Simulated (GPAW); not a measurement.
```cif
data_batio3
_symmetry_space_group_name_H-M 'Pm-3m'
_symmetry_Int_Tables_number 221
_cell_length_a 4.0060
_cell_length_b 4.0060
_cell_length_c 4.0060
_cell_angle_alpha 90.000
_cell_angle_beta 90.000
_cell_angle_gamma 90.000
_cell_volume 64.29
loop_
_atom_site_label
_atom_site_type_symbol
_atom_site_symmetry_multiplicity
_atom_site_Wyckoff_symbol
_atom_site_fract_x
_atom_site_fract_y
_atom_site_fract_z
_atom_site_occupancy
Ba1 Ba 1 b 0.50000 0.50000 0.50000 1
Ti1 Ti 1 a 0.00000 0.00000 0.00000 1
O1 O 3 d 0.00000 0.00000 0.50000 1
_calc_subject 'Dielectric function and optical constants of BaTiO3'
_calc_method 'DFT, PBE, plane-wave PAW (GPAW data sets), scalar-relativistic, RPA, optical limit (and 1 further level or step)'
_calc_program 'GPAW 26.7.0'
_calc_settings_of_one_run 'response mesh 8×8×8, line width 0.12 eV, local field cutoff 70 eV, cutoff 550 eV, RPA kernel'
_calc_cost '2 runs, 95 s in all on 1 thread of Arm Neoverse V2, shared host (the runs of this entry)'
_calc_notes 'In this version of GPAW the matrix elements of the optical limit are incomplete, which can lower ε − 1 by up to a tenth where first-row anions or d states rule, and shift it by more in d metals. Excitons and phonon-assisted transitions are missing; PBE gaps are as a rule too small, which pulls the onset down and ε∞ up. Distinct maxima of Im ε, read by a parabola through the highest points, lie at 3.33 eV (5.4), 4.00 eV (7.5), 7.19 eV (4.7) and 8.38 eV (4.7). Spin-orbit coupling is left out although heavy atoms are present.'
_calc_electronic_dielectric_constant_eps_infinity_mean_over_x_y_and_z_by_symmetry_where_fewer_were_run_rpa '6.07'
_calc_main_peak_of_im_epsilon_first_axis '4.00 eV'
```

[Machine, clock and banner lines and Python warnings are left out of the logs.]

[Logs are printed without paths, hosts, clocks, repeated set-up lines and the standing remarks that a program may print on its own settings, such as how far it seeks lower states.]

[Hosts, paths, dates, database ids (printed as entryN), source tags and the programs' standing remarks are cut or masked in the printed files.]
